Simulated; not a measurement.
# Polarisability and absorbance of two-dimensional SiO (model structure), part 2 of 2

A sheet has no bulk dielectric constant, so the results for SiO (model structure) are given per area. The cell was made here by substitution or stacking, whether or not such a phase is known.

DFT, PBE, plane-wave PAW, default files, scalar-relativistic, independent-particle optical response without local fields.

So far: The starting structure; Relaxation.

## (3) Ground state and bands

First the ground state: is it a metal or has it a gap?

This step: DFT, PBE, plane-wave PAW, default files, scalar-relativistic, ground state.

The cell differs from the one that the last finished run ended in (c 28.416 → 17.090 Å).

input.yaml reads:

```yaml
crystal:
  lattice:
    - [4.5121444864, 0.0, 0.0]
    - [0.0, 2.6816993837, 0.0]
    - [0.0, 0.0, 17.09]
  atoms:
    - { symbol: Si, position: [0.0288167831, 0.0, 0.5610952325] }
    - { symbol: Si, position: [0.5288167831, 0.5, 0.4389047675] }
    - { symbol: O, position: [0.2474702169, 0.5, 0.5163212623] }
    - { symbol: O, position: [0.7474702169, 0.0, 0.4836787377] }
kpoints:
  mp_grid: { grid: [6, 10, 1] }
  band_path:
    path:
      - [0.0, 0.0, 0.0]
      - [-0.5, 0.0, 0.0]
      - [-0.5, -0.5, 0.0]
      - [0.0, -0.5, 0.0]
      - [0.0, 0.0, 0.0]
      - [-0.5, -0.5, 0.0]
    npoints: 12
scf:
  occupations: { method: fermi_dirac, width: 0.05 }
  n_extra_bands: 8
hamiltonian:
  xc: pbe
  pseudopotentials: { kind: paw }
output:
  forces: true
  stress: true
  populations: true
  write_bands: true
  write_density: true
  write_potential: true
  elf: true
  volumetric_format: npy
```

Command:

```console
> dft run input.yaml --threads 4 --pin off --max-ram 8192MiB --backend cpu --events-out ev --progress --plain --runs-dir out
```

Numbers of over 12 decimals in the logs are rounded to 6 here.

The log of the run:

```text
[...]
Crystal: 4 atoms, lattice volume = 206.793 Å³
Basis set: ecut = 420 eV, 4083 PW (Γ), exchange–correlation on 64×36×240 points (8 copies of the dense FFT grid, shifted against one another)
Bands: 18, of which v1, the nominal top of the filled ones, is band 10 counted from 1 (9 counted from 0)
Symmetry: 4 space group operations
[...]
k-points: 24 of 60 (time reversal used)
[...]
SCF iter   1: F=—  HF=-2406.792711 eV  |F-HF|=—  |Δ(HF+E_count)|=         —  Δρ=2.99e-3  dr2=1.72e-2  ethr=1.77e-3  ⟨swp⟩=8.4  Hψ=3202  notcnv=0  defer=11
[...]
SCF iter   7: F=-2406.799809 eV  HF=-2406.799809 eV  |F-HF|=1.93e-8  |Δ(HF+E_count)|=   5.61e-7  Δρ=2.02e-6  dr2=9.71e-9  ethr=5.00e-10  ⟨swp⟩=19.5  Hψ=3931  notcnv=0
SCF 1 converged in 7 iterations: F = -2406.799809 eV  dr2 = 9.71e-9
[...]
NSCF: frozen V_eff on 61 k-points
WARN: The output density's exchange-correlation potential varies sharply where the density is thin. Do not read a vacuum level from v_tot or v_xc, or from such a field of the output density. On a cell that repeats whose density bears no net charge and no dipole along the vacuum's axis use v_es (v_loc + v_h of the components); under efield.dipole_correction with no amplitude use v_es + v_field, which holds any externa [...]
SCF converged after 7 iterations
Free energy (F): -2406.799809 eV
[...]
Internal energy: -2406.799809 eV  (E = F + TS)
E sigma→0 (E₀):  -2406.799809 eV
Entropy (-TS):   -0.000000 eV (-0.000 meV/atom)
Fermi energy:    -1.512238 eV
[...]
--- Forces (eV/Å), atoms counted from 1 ---
  atom   1  Si     0.00473704    -0.00000000    -0.00098672
  atom   2  Si     0.00473704    -0.00000000     0.00098672
  atom   3  O     -0.00474301    -0.00000000    -0.00146538
  atom   4  O     -0.00474301    -0.00000000     0.00146538
  max |Σ_I F_I| component: 1.20e-5 eV/Å
--- Stress (GPa, compression-positive) ---
        0.014351       0.000000       0.000000
        0.000000       0.071825       0.000000
        0.000000       0.000000      -0.003199
  P = ⅓ Tr σ = 0.0277 GPa (0.277 kbar)
--- Band table (eV; the first three rows and the last of 24) ---
  k-point 0: bands = [... 6 lower, -6.7338, -6.4334, -5.4738, -3.3434, 0.4749, 1.4570, 2.8659, 2.8956, ... 4 higher]
  k-point 1: bands = [... 6 lower, -7.3318, -6.2565, -5.3990, -3.2576, 0.8168, 1.5893, 3.0662, 3.0821, ... 4 higher]
  k-point 2: bands = [... 6 lower, -8.3271, -6.0848, -5.1012, -3.0205, 1.5723, 1.6046, 3.2099, 3.6390, ... 4 higher]
  k-point 23: bands = [... 6 lower, -6.4440, -6.4440, -2.6147, -2.6147, -0.2122, -0.2122, 2.9181, 2.9181, ... 4 higher]
--- Löwdin populations: 4 sites ---
  site symbol       q [e]
     0     Si      3.1869
     1     Si      3.1869
     2      O      6.6951
     3      O      6.6951
  spilling = 0.011802 (of n_electrons = 20.000000)
```

The job ended after 1.9 s (4 threads of AMD EPYC 9R45, shared host; peak memory 0.54 GiB).

This step gave:

* free energy: -2406.7998 eV
* Fermi energy: -1.512 eV
* gap by band count: 1.437 eV
* electrons: 20
* symmetry operations: 4
* gap on the path: 1.364 eV
* least direct gap on the path: 1.364 eV

There is a gap, 1.36 eV on the path, so no carriers' term is needed.

Electronic bands along the path, in eV, zero at the Fermi level; v1 is the highest filled band, c1 the lowest empty one:

| point | v4 | v3 | v2 | v1 | c1 | c2 | c3 | c4 |
| --- | --- | --- | --- | --- | --- | --- | --- | --- |
| Γ | -5.22 | -4.92 | -3.96 | -1.83 | 1.99 | 2.97 | 4.38 | 4.41 |
| halfway | -5.10 | -4.96 | -4.04 | -2.19 | 1.80 | 2.98 | 3.70 | 4.84 |
| X | -5.52 | -5.52 | -3.16 | -3.16 | 2.08 | 2.08 | 4.99 | 4.99 |
| halfway | -5.12 | -5.12 | -2.41 | -2.41 | 2.78 | 2.78 | 4.46 | 4.46 |
| S | -4.93 | -4.93 | -1.10 | -1.10 | 1.30 | 1.30 | 4.43 | 4.43 |
| halfway | -5.04 | -5.04 | -0.93 | -0.93 | 0.98 | 0.98 | 5.15 | 5.15 |
| Y | -5.14 | -5.14 | -0.72 | -0.72 | 0.71 | 0.71 | 5.91 | 5.91 |
| halfway | -6.57 | -4.57 | -3.28 | -1.35 | 2.73 | 3.59 | 4.90 | 5.09 |
| Γ | -5.22 | -4.92 | -3.96 | -1.83 | 1.99 | 2.97 | 4.38 | 4.41 |
| halfway | -6.07 | -4.62 | -3.08 | -1.64 | 2.73 | 3.09 | 4.79 | 5.08 |
| S | -4.93 | -4.93 | -1.10 | -1.10 | 1.30 | 1.30 | 4.43 | 4.43 |

ELF in the ca plane at fractional y = 0.000, with atoms of Si and O within 0.2 Å of it. It is the smooth field of the valence electrons, not physical close to the nuclei.

Ten even steps from '0' (0.00) to '9' (0.99), each cell a mean:
```
00000000000000000025777537999973000000000000
00000000000000000037878757999852000000000000
00000000000000000026737734788631000000000000
00000000000000011114768621233100000000000000
00000000000000013332466310000000000000000000
00000000000000023553221000000000000000000000
00000000000000013553100000011000000000000000
00000000000000012331000012355420000000000000
00000000000000001110001123798752000000000000
00000000000000000000001115899973000000000000
00000000000000000000122148999973100000000000
```
Atoms in or near the plane, at fractional coordinates: Si at (0.56, 0.03), O at (0.48, 0.75).

Valence density in the ca plane at fractional y = 0.000, with atoms of Si and O within 0.2 Å of it. It is the smooth field of the valence electrons, not physical close to the nuclei.

Ten steps, logarithmic in the rise over the least value, from '0' (0.0 e/Å³) to '9' (7.2 e/Å³), each cell a mean:
```
00000000000000000012455433432000000000000000
00000000000000000014787543321000000000000000
00000000000000000125899532210000000000000000
00000000000000001124787421000000000000000000
00000000000000001233554210000000000000000000
00000000000000001233322100000000000000000000
00000000000000001222211111000000000000000000
00000000000000000111112222110000000000000000
00000000000000000000112333321000000000000000
00000000000000000000112323332000000000000000
00000000000000000000123312432100000000000000
```
Atoms in or near the plane, at fractional coordinates: Si at (0.56, 0.03), O at (0.48, 0.75).

## (4) Spectrum

With the density converged, the vertical transitions are summed over the zone.

This step: DFT, PBE, plane-wave PAW, default files, scalar-relativistic, independent-particle optical response without local fields.

input.yaml, the sections that differ from step 3:

```yaml
kpoints:
  mp_grid: { grid: [6, 10, 1] }
scf:
  occupations: { method: fixed }
output:
  optics:
    e_range: [0, 10]
    de: 0.05
    sigma: 0.1
    nscf_kmesh: { grid: [10, 18, 1] }
    bands: { spectra_wanted_up_to: 10 }
# crystal, hamiltonian: as in step 3
```

The log of the run:

```text
[...]
Crystal: 4 atoms, lattice volume = 206.793 Å³
Basis set: ecut = 420 eV, 4083 PW (Γ)
Bands: 14, of which v1, the nominal top of the filled ones, is band 10 counted from 1 (9 counted from 0)
Symmetry: 4 space group operations
[...]
k-points: 24 of 60 (time reversal used)
[...]
SCF iter   1: F=—  HF=-2406.793150 eV  |F-HF|=—  |Δ(HF+E_count)|=         —  Δρ=2.97e-3  dr2=1.66e-2  ethr=1.77e-3  ⟨swp⟩=5.2  Hψ=2061  notcnv=0  defer=47
[...]
SCF iter   9: F=-2406.799907 eV  HF=-2406.799907 eV  |F-HF|=2.73e-12  |Δ(HF+E_count)|=  1.17e-10  Δρ=3.26e-8  dr2=2.51e-12  ethr=1.00e-12  ⟨swp⟩=9.6  Hψ=1763  notcnv=0
SCF 1 converged in 9 iterations: F = -2406.799907 eV  dr2 = 2.51e-12
[...]
output.optics: what the bands over the 33 summed would add to eps1, eps2 and the energy-loss function is held between a lower and an upper bound (9 Lanczos steps). eps1, eps2 and their loss function (loss_summed_bands) are given on every row as the summed bands alone make them. Along an axis, on a row where the two bounds hold the loss function to about 1 % of the greater of itself and 0.5 % of |1/eps|, its cell (loss_completed) is given, with the completed eps1 and eps2 that it is formed of (a cell that is left empty reads nan in the table and null in the record). The two bounds hold it so along every axis on all 201 rows up to 10.000 eV. [rest of the remark cut]
SCF converged after 9 iterations
Free energy (F): -2406.799907 eV
[...]
Internal energy: -2406.799907 eV  (E = F + TS)
E sigma→0 (E₀):  -2406.799907 eV
Fermi energy:    -2.236042 eV
[...]
--- Band table (eV; the first three rows and the last of 24) ---
  k-point 0: bands = [... 6 lower, -6.7338, -6.4334, -5.4737, -3.3434, 0.4750, 1.4575, 2.8689, 2.8956]
  k-point 1: bands = [... 6 lower, -7.3317, -6.2564, -5.3990, -3.2575, 0.8168, 1.5898, 3.0692, 3.0830]
  k-point 2: bands = [... 6 lower, -8.3271, -6.0848, -5.1012, -3.0204, 1.5724, 1.6047, 3.2113, 3.6418]
  k-point 23: bands = [... 6 lower, -6.4439, -6.4439, -2.6147, -2.6147, -0.2122, -0.2122, 2.9181, 2.9181]
```

Run time: 10 s. Hardware: 4 threads; peak memory 0.93 GiB.

This step gave:

| Quantity | Value |
| --- | --- |
| static polarisability along x | 2.076 Å |
| onset (0.5 % absorbance, or the direct gap if higher) | 1.437 eV |
| strongest absorbance peak | 9.191 eV |
| peak absorbance | 9.732 % |
| least direct gap on the mesh | 1.437 eV |
| bands summed | 33 |
| spectra valid up to | 14.00 eV |
| program's estimate of the k-sum error in Im epsilon | 0.06 % |
| electrons in the f-sum | 10.93 |

Absorbance of the free sheet against photon energy; read off at these points:

```
photon energy (eV)  E ∥ x (%)  E ∥ y (%)
             1.000          0          0
             1.250    0.00882     0.0449
             1.500       1.89       8.97
             1.600       2.22       10.6
             1.750       2.07       10.4
             2.000       1.79       10.5
             2.250       1.52       12.4
             2.400       1.34       15.0
             2.500       1.22       12.5
             2.750       1.03       7.30
             3.000      0.898       5.27
             3.250      0.804       4.08
             3.500      0.730       3.30
             3.750       2.06       2.75
             4.000       6.42       2.37
             4.250       6.39       2.14
             4.500       6.74       2.06
             4.750       7.98       2.51
             4.800       8.17       2.61
             5.000       4.79       1.45
             5.250       4.06      0.865
             5.500       9.39       1.22
             5.750       6.19       2.81
             6.000       4.83       2.26
             6.250       4.21       1.75
             6.500       3.40       1.46
             6.750       2.84       1.34
             7.000       3.55       1.22
             7.250       2.22       1.38
             7.500       2.48       5.46
             7.750       5.65       6.64
             7.950       8.38       6.22
             8.000       8.09       5.95
             8.250       7.27       3.31
             8.500       5.58       2.72
             8.750       3.80       3.72
             9.000       5.98       7.45
             9.200       9.72       9.66
             9.250       9.42       9.81
             9.500       7.70       7.47
             9.750       6.38       6.55
            10.000       6.04       5.85
```

The Im polarisability per area has structure finer than the step of the table below, so its rows give means over 0.25 eV, whole bins alone (the curve runs from 0 to 10 eV). Peaks (eV: height): E ∥ x 1.550: 2.25, 4.800: 2.92, 5.500: 2.97, 7.950: 1.81, 9.200: 1.84; E ∥ y 1.600: 11.7, 2.400: 11.6, 7.600: 1.92.

Im polarisability per area against photon energy; means over each step:

```csv
photon energy (eV),E ∥ x (Å),E ∥ y (Å)
1.00,3.8e-6,1.9e-5
1.25,0.0995,0.508
1.50,1.72,8.90
1.75,1.90,10.5
2.00,1.44,9.33
2.25,1.08,10.2
2.50,0.784,9.00
2.75,0.595,4.62
3.00,0.476,2.95
3.25,0.393,2.08
3.50,0.333,1.54
3.75,1.14,1.19
4.00,2.66,0.958
4.25,2.53,0.812
4.50,2.53,0.742
4.75,2.75,0.814
5.00,1.67,0.494
5.25,1.52,0.282
5.50,2.77,0.365
5.75,1.86,0.708
6.00,1.34,0.612
6.25,1.10,0.452
6.50,0.856,0.361
6.75,0.694,0.313
7.00,0.753,0.280
7.25,0.517,0.326
7.50,0.550,1.22
7.75,1.21,1.53
8.00,1.67,1.20
8.25,1.46,0.676
8.50,1.10,0.532
8.75,0.732,0.700
9.00,1.16,1.35
9.25,1.74,1.80
9.50,1.40,1.39
9.75,1.11,1.12
```

Re polarisability per area against photon energy:

```
photon energy (eV)  E ∥ x (Å)  E ∥ y (Å)
               0.0       2.08       5.46
               0.5       2.14       5.80
               1.0       2.44       7.37
               1.5       3.43       12.9
               2.0       1.33       2.71
               2.5       1.21      -4.80
               3.0       1.54      -3.24
               3.5       2.24      -2.01
               4.0       2.24      -1.23
               4.5       1.24     -0.686
               5.0     -0.194     -0.683
               5.5      0.254     0.0612
               6.0     -0.370    -0.0766
               6.5     -0.164      0.145
               7.0      0.179      0.521
               7.5      0.759       1.61
               8.0      0.324    -0.0412
               8.5     -0.137      0.449
               9.0      0.894       1.10
               9.5     -0.308     -0.224
              10.0     -0.288     -0.196
```

## (5) Static response with local fields

A static field by perturbation theory: the induced potential is included, and the Born charges come with it.

This step: DFT, PBE, plane-wave PAW, default files, scalar-relativistic, static field response by perturbation theory with local fields.

input.yaml, the sections that differ from step 4:

```yaml
crystal:
  lattice:
    - [4.5121444864, 0.0, 0.0]
    - [0.0, 2.6816993837, 0.0]
    - [0.0, 0.0, 17.09]
  atoms:
    - { symbol: Si, position: [0.0288167831, 0.0, 0.5610952325] }
    - { symbol: Si, position: [0.5288167831, 0.5, 0.4389047675] }
    - { symbol: O, position: [0.2474702169, 0.5, 0.5163212623] }
    - { symbol: O, position: [0.7474702169, 0.0, 0.4836787377] }
  periodic: [true, true, false]
dielectric: {}
# kpoints, scf, hamiltonian: as in step 4
# output: removed
```

The log of the run:

```text
[...]
Warning: crystal.symmetry: narrowed to the stabiliser of the run's FFT grids — unitary ops 4 → 2. A dielectric: run reduces its k-points by its symmetry operations and, unless it solves one direction alone, fills in the field directions that it does not solve by them, which is exact only for operations that map its FFT grids onto themselves: under any other, a row that it fills in would bear another direction's share of the grids' error, or an atom's Born charges a like atom's. Excluded: 2 operations. The run can therefore solve more perturbations, solve them on more k-points, or both, and cost more. [rest of the remark cut]
[...]
Crystal: 4 atoms, lattice volume = 338.521 Å³
Basis set: ecut = 420 eV, 6695 PW (Γ), exchange–correlation on 64×36×384 points (8 copies of the dense FFT grid, shifted against one another)
Bands: 14, of which v1, the nominal top of the filled ones, is band 10 counted from 1 (9 counted from 0)
Symmetry: 4 space group operations
k-points: 32 of 60 (irreducible under 1 space group operation, time reversal used)
[...]
SCF iter   1: F=—  HF=-2406.792598 eV  |F-HF|=—  |Δ(HF+E_count)|=         —  Δρ=2.36e-3  dr2=1.71e-2  ethr=1.77e-3  ⟨swp⟩=6.8  Hψ=3245  notcnv=0  defer=64
[...]
SCF iter   8: F=-2406.799758 eV  HF=-2406.799758 eV  |F-HF|=1.73e-11  |Δ(HF+E_count)|=   3.47e-8  Δρ=1.73e-7  dr2=8.92e-11  ethr=1.00e-12  ⟨swp⟩=13.6  Hψ=3480  notcnv=0
SCF 1 converged in 8 iterations: F = -2406.799758 eV  dr2 = 8.92e-11
[...]
DFPT response loops at Γ: preconditioner auto → none (the input reference at scf.mixing.eps_inf says where Resta's filter doesn't serve); β = 0.50; Broyden in place of MSR1
── the response to a field inside a basis, on 8×14×1 k-points: an SCF that follows is theirs, and a resumed run solves both again ──
Bands: 11, of which v1, the nominal top of the filled ones, is band 10 counted from 1 (9 counted from 0)
k-points: 28
[...]
Eigensolver: Dense (28 Hₖ)
SCF iter   1: F=—  HF=-2406.803564 eV  |F-HF|=—  |Δ(HF+E_count)|=         —  Δρ=1.42e-4  dr2=2.03e-5  ethr=1.00e-1
[...]
SCF iter   4: F=-2406.803562 eV  HF=-2406.803562 eV  |F-HF|=4.23e-9  |Δ(HF+E_count)|=   8.39e-8  Δρ=1.88e-6  dr2=7.74e-9  ethr=4.80e-9
SCF 1 converged in 4 iterations: F = -2406.803562 eV  dr2 = 7.74e-9
[...]
SCF converged after 8 iterations
Free energy (F): -2406.799758 eV
[...]
Internal energy: -2406.799758 eV  (E = F + TS)
E sigma→0 (E₀):  -2406.799758 eV
Fermi energy:    -5.457285 eV
[...]
--- Band table (eV; the first three rows and the last of 32) ---
  k-point 0: bands = [... 6 lower, -9.9550, -9.6546, -8.6949, -6.5646, -2.7463, -1.7621 (-1.7621°), -0.4233, -0.3254]
  k-point 1: bands = [... 6 lower, -10.5530, -9.4777, -8.6202, -6.4787, -2.4045, -1.6303 (-1.6303°), -0.2213, -0.1221]
  k-point 2: bands = [... 6 lower, -11.5483, -9.3060, -8.3224, -6.2417, -1.6487, -1.6166, 0.0039, 0.3603]
  k-point 31: bands = [... 6 lower, -9.6652, -9.6652, -5.8359, -5.8359, -3.4335, -3.4335, -0.3031, -0.3031]
  ° read free of the cell's end (the report's vacuum.weakly_bound_levels)
--- Dielectric response (ions clamped): 3 representative field directions + reference, inside a basis on a mesh of 112 k-points (Σ response iterations 15) ---
  ε∞ (high-frequency dielectric tensor):
        1.819613     0.000000     0.000000
        0.000000     3.311255     0.000000
        0.000000     0.000000     1.153044
  α∞ (the layer's polarisability for a field applied outside it; Å, Gaussian; ε∞ is over the cell's 27.976 Å):
        1.824702     0.000000     0.000000
        0.000000     5.145539     0.000000
        0.000000     0.000000     0.340720
  Born effective charges Z* (e; rows j = field, columns β = displacement):
    site 0:
         2.48226    0.00000    0.40209
        -0.00000    3.19249    0.00000
        -0.02325   -0.00000    0.31880
    site 1:
         2.48226    0.00000   -0.40209
        -0.00000    3.19249    0.00000
         0.02325    0.00000    0.31880
    site 2:
        -2.48226   -0.00000    1.90517
         0.00000   -3.19249    0.00000
         0.19998    0.00000   -0.31880
    site 3:
        -2.48226   -0.00000   -1.90517
         0.00000   -3.19249    0.00000
        -0.19998    0.00000   -0.31880
  Z* charge neutrality: 1.050e-3 e pre-enforcement
  solved inside a basis spanned on kpoints, on 8×14×1 k-points transformed towards the longest dipole: ε∞ is read to err by 1.7e-2, Z* by 3.4e-2 e (field_mesh: kpoints solves on kpoints); Z* is corrected for what the basis lacks
```

The job ended after 15 s (4 threads; peak memory 1.2 GiB).

This step gave:

```
static polarisability along x : 1.825 Å
```

Polarisability per area with local fields (Å):

```
1.82 0.00 0.00
0.00 5.15 0.00
0.00 0.00 0.34
```

Diagonal elements. Born, by row:

```csv
atom,Z*xx (e),Z*yy (e),Z*zz (e)
Si1,2.482,3.192,0.319
Si2,2.482,3.192,0.319
O3,-2.482,-3.192,-0.319
O4,-2.482,-3.192,-0.319
```

The principal values of the polarisability per area with local fields are 0.34, 1.82 and 5.15 Å.

## (6) What came out

| Quantity | Value |
| --- | --- |
| gap on the path | 1.36 eV |
| least direct gap on the path | 1.36 eV |
| static polarisability along x | 2.08 Å |
| onset (0.5 % absorbance, or the direct gap if higher) | 1.44 eV |
| strongest absorbance peak | 9.19 eV |
| peak absorbance | 9.73 % |
| static polarisability along x (static response with local fields) | 1.82 Å |

At this level (PBE, independent particles) the SiO sheet has a static in-plane polarisability of 2.08 Å (1.82 Å with local fields) and absorbs 1.5 % of green light at normal incidence (E ∥ x). The gap on the path is direct, 1.36 eV. In the base run the highest peak of the absorbance is 9.7 % of normally incident light, at 9.19 eV (E ∥ x, up to 10 eV). With local fields and the functional's kernel the static response is 1.82 against 2.08 for independent particles (-12 %). In the base spectrum excitons and phonon-assisted transitions are missing, and so are local fields; PBE gaps are as a rule too small, which pulls the onset down and the polarisability up. In the base run ε includes the program's bounded estimate of what the bands above those summed add. In the base run the cell is 17.1 Å high, and the in-plane polarisability is (ε − 1) times that height over 4π; a run in another cell uses its own height.

[Logs are printed without paths, hosts, clocks, repeated set-up lines and the standing remarks that a program may print on its own settings, such as how far it seeks lower states.]

[Hosts, paths, dates, database ids (printed as entryN), source tags and the programs' standing remarks are cut or masked in the printed files.]
